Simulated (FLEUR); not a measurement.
# KTiS2: cost and accuracy of all numerical settings together, part 2 of 2

Aim: see how far the moments of KTiS2 move with all numerical settings together, and what each rung costs.

FLEUR MaX-R8.1; PBEsol with U = 3 eV on Ti d (around mean field); all-electron FLAPW, Dirac cores, scalar-relativistic bands.

So far, largest spin moment in the muffin-tin sphere (μB): step 2 (rung 1 (Kmax 2.66 1/bohr, mesh 4×4×4), start ferro +) 0.728; step 3 (rung 2 (Kmax 3.28 1/bohr, mesh 4×4×4), start ferro +) 0.419; step 4 (rung 3 (Kmax 4.1 1/bohr, mesh 8×8×8), start ferro +) 0.839.

## 5. Rung 4 (Kmax 4.71 1/bohr, mesh 10×10×10), start ferro +

The k list default-1 (kpts.xml, not shown) is a Γ-centred 10×10×10 mesh.

Contents of inp.xml:

```
<?xml version="1.0" encoding="UTF-8" standalone="no"?>
<fleurInput fleurInputVersion="0.39">
   <comment>
      KTiS2
   </comment>
   <calculationSetup>
      <cutoffs Kmax="4.71" Gmax="14.1" GmaxXC="14.1" numbands="0"/>
      <scfLoop itmax="130" minDistance="0.0001" maxIterBroyd="15" imix="Anderson" alpha="0.05" precondParam="0.0" spinf="2.0" sdNocoIR="T"/>
      <coreElectrons ctail="T" frcor="F" kcrel="0" coretail_lmax="0"/>
      <xcFunctional name="PBEs" relativisticCorrections="F"/>
      <magnetism jspins="2"/>
      <soc l_soc="F" theta="0.0" phi="0.0" spav="F"/>
      <expertModes spex="0" secvar="F"/>
      <geometryOptimization l_f="F" forcealpha="1.0" forcemix="BFGS" epsdisp="0.00001" epsforce="0.00001"/>
      <ldaU l_linMix="F" mixParam="0.05" spinf="1.0"/>
   </calculationSetup>
   <cell>
      <bzIntegration valenceElectrons="33.0" mode="hist" fermiSmearingEnergy="0.00293995">
         <kPointListSelection listName="default-1"/>
         <xi:include xmlns:xi="http://www.w3.org/2001/XInclude" href="kpts.xml"> </xi:include>
      </bzIntegration>
      <xi:include xmlns:xi="http://www.w3.org/2001/XInclude" href="sym.xml"> </xi:include>
      <bulkLattice scale="1.0">
         <bravaisMatrix>
            <row-1>    3.4606137840291584     1.9979862997149860    13.7890861444107689</row-1>
            <row-2>   -3.4606137840291584     1.9979862997149860    13.7890861444107689</row-2>
            <row-3>    0.0000000000000000    -3.9959725996000470    13.7890861443918720</row-3>
         </bravaisMatrix>
      </bulkLattice>
   </cell>
   <atomSpecies>
      <species name="Potassium (K)" element="K" atomicNumber="19">
         <mtSphere radius="2.8" gridPoints="925" logIncrement="0.013"/>
         <atomicCutoffs lmax="10" lnonsphr="8"/>
         <electronConfig flipSpins="F">
            <coreConfig>(1s1/2) (2s1/2) (2p1/2) (2p3/2)</coreConfig>
            <valenceConfig>(3s1/2) (3p1/2) (3p3/2) (4s1/2)</valenceConfig>
            <stateOccupation state="(4s1/2)" spinUp="0.500000" spinDown="0.500000"/>
         </electronConfig>
         <energyParameters s="4" p="4" d="3" f="4"/>
         <lo type="SCLO" l="0" n="3" eDeriv="0"/>
         <lo type="SCLO" l="1" n="3" eDeriv="0"/>
      </species>
      <species name="Titanium (1.002" element="Ti" atomicNumber="22">
         <mtSphere radius="2.8" gridPoints="925" logIncrement="0.013"/>
         <atomicCutoffs lmax="10" lnonsphr="8"/>
         <electronConfig flipSpins="F">
            <coreConfig>(1s1/2) (2s1/2) (2p1/2) (2p3/2)</coreConfig>
            <valenceConfig>(3s1/2) (3p1/2) (3p3/2) (4s1/2) (3d3/2) (3d5/2)</valenceConfig>
            <stateOccupation state="(3d3/2)" spinUp="0.4" spinDown="0.4"/>
            <stateOccupation state="(3d5/2)" spinUp="1.101" spinDown="0.099"/>
         </electronConfig>
         <energyParameters s="4" p="4" d="3" f="4"/>
         <ldaU l="2" U="3.0" J="0.0" l_amf="T"/>
         <lo type="SCLO" l="0" n="3" eDeriv="0"/>
         <lo type="SCLO" l="1" n="3" eDeriv="0"/>
      </species>
      <species name="Sulfur (S)" element="S" atomicNumber="16">
         <mtSphere radius="1.83" gridPoints="605" logIncrement="0.019"/>
         <atomicCutoffs lmax="10" lnonsphr="8"/>
         <electronConfig flipSpins="F">
            <coreConfig>(1s1/2) (2s1/2) (2p1/2) (2p3/2)</coreConfig>
            <valenceConfig>(3s1/2) (3p1/2) (3p3/2)</valenceConfig>
            <stateOccupation state="(3p1/2)" spinUp="0.666667" spinDown="0.666667"/>
            <stateOccupation state="(3p3/2)" spinUp="1.333333" spinDown="1.333333"/>
         </electronConfig>
         <energyParameters s="3" p="3" d="3" f="4"/>
      </species>
   </atomSpecies>
   <atomGroups>
      <atomGroup species="Potassium (K)">
         <relPos label="                   1">1.000/2.000 1.000/2.000 1.000/2.000</relPos>
         <force calculate="T" relaxXYZ="TTT"/>
      </atomGroup>
      <atomGroup species="Titanium (1.002">
         <relPos label="                   2">.0000000000 .0000000000 .0000000000</relPos>
         <force calculate="T" relaxXYZ="TTT"/>
      </atomGroup>
      <atomGroup species="Sulfur (S)">
         <relPos label="                   3">-.2705260000 -.2705260000 -.2705260000</relPos>
         <relPos label="                   4">.2705260000 .2705260000 .2705260000</relPos>
         <force calculate="T" relaxXYZ="TTT"/>
      </atomGroup>
   </atomGroups>
   <output dos="F" band="F" slice="F">
      <bandDOS minEnergy="-.5*Htr" maxEnergy="0.5*Htr" sigma="0.015" storeEVData="T"/>
      <plotting iplot="0" polar="F">
         <plot TwoD="T" vec1="  1.0  0.0  0.0" vec2="  0.0  1.0  0.0" vec3="  0.0  0.0  1.0" zero="  0.0  0.0  0.0" file="plot"/>
      </plotting>
      <moessbauerParams electricFieldGradient="F" isomerShift="F" coreHyperfine="F" valenceHyperfine="F"/>
   </output>
</fleurInput>
```

Contents of crystal.txt:

```
KTiS2
&input film=F cartesian=F /
1.83127795027  1.05728881752  7.29687014690
-1.83127795027  1.05728881752  7.29687014690
0.00000000000  -2.11457763513  7.29687014689
1.8897261246
1.0 1.0 1.0

4
19 0.50000000000  0.50000000000  0.50000000000
22 0.00000000000  0.00000000000  0.00000000000 : 1.002
16 0.72947400000  0.72947400000  0.72947400000
16 0.27052600000  0.27052600000  0.27052600000

&kpt div1=10 div2=10 div3=10 gamma=T /
```

Started as:

```
$ OMP_NUM_THREADS=1 inpgen -f crystal.txt > inpgen.log  # inp.xml is then edited as shown
$ OMP_NUM_THREADS=1 mpirun -n 4 fleur_MPI > fleur.log
```

The log of the run:

```text
[banner, memory and clock lines left out]
Welcome to FLEUR        (www.flapw.de)
      MaX-Release 8.1          (www.max-centre.eu)

 ========== k-point set info ==========
 Selected k-point list: default-1
 k-point list type: mesh
 10 x 10 x 10
 Number of k points: 116

 [... set-up left out ...]
 no density matrix found ... skipping LDA+U
 Reset of history
 Iteration:     1   Distance:       8.44584349 me/bohr^3
 Iteration:     2   Distance:       7.38251428 me/bohr^3
 Iteration:     3   Distance:       6.56912066 me/bohr^3
[...]
[... left out ...]
            <freeEnergy value="-2251.4156819001"/>
            <extrapolationTo0K value="-2251.4151232212"/>
         </totalEnergy>
         [... left out ...]
         <ldaUDensityMatrixConvergence>
            <distance spin="1" distance="0.000005"/>
            <distance spin="2" distance="0.000001"/>
         </ldaUDensityMatrixConvergence>
         <densityConvergence units="me/bohr^3">
            <chargeDensity spin="1" distance="0.0000344549"/>
            <chargeDensity spin="2" distance="0.0000322323"/>
            <overallChargeDensity distance="0.0000640010"/>
            <spinDensity distance="0.0000188676"/>
         </densityConvergence>
      </iteration>
```

Wall time 21 min (4 MPI ranks of Arm Neoverse V1, shared host); peak memory 0.57 GiB; 84 min of CPU time.

Read from the output:

* free energy: -61264.1417 eV
* program's band gap on this mesh (in a metal only a level spacing): 0.01064 eV
* magnetization: 0.9812 μB
* final state: ferromagnetic
* largest moment: 0.8397 μB

The largest moment is that of rung 3, at 4.2 times its CPU time.

## 6. The rungs together

Ladder, by row:

| rung | Kmax (1/bohr) | mesh | lmax, lnonsphr | state from the first start | moment, first (μB) | CPU time (s), all starts |
| --- | --- | --- | --- | --- | --- | --- |
| 1 | 2.66 | 4x4x4 | 6, 4 | ferromagnetic | 0.7278 | 103.6 |
| 2 | 3.28 | 4x4x4 | 6, 6 | ferromagnetic | 0.4192 | 192.5 |
| 3 | 4.1 | 8x8x8 | 8, 6 | ferromagnetic | 0.8387 | 1199 |
| 4 | 4.71 | 10x10x10 | 10, 8 | ferromagnetic | 0.8397 | 5056 |

## 7. What came out

```json
{
  "range of the moment in the table, first start": "0.419 to 0.840 μB",
  "range of CPU time": "1.7 min to 84 min",
  "first rung from which all stay within 0.03 μB of the last": "3"
}
```

From rung 3 on the result stays within 9.6e-4 μB of the last rung, inside the margin of 0.03 μB set for it, at 24 % of the last rung's cost. Only the parallel order fits this cell, so the ladder says nothing of other orders.

[Logs and program files are shortened in this print: banners, set-up blocks, solver, clock and traceback lines can be left out without a mark of their own.]

[Logs are printed without paths, hosts, clocks, repeated set-up lines and the standing remarks that a program may print on its own settings, such as how far it seeks lower states.]

[Hosts, paths, dates, database ids (printed as entryN), source tags and the programs' standing remarks are cut or masked in the printed files.]

[Where a cell is said to come from a database of computed structures, the database is the Materials Project.]
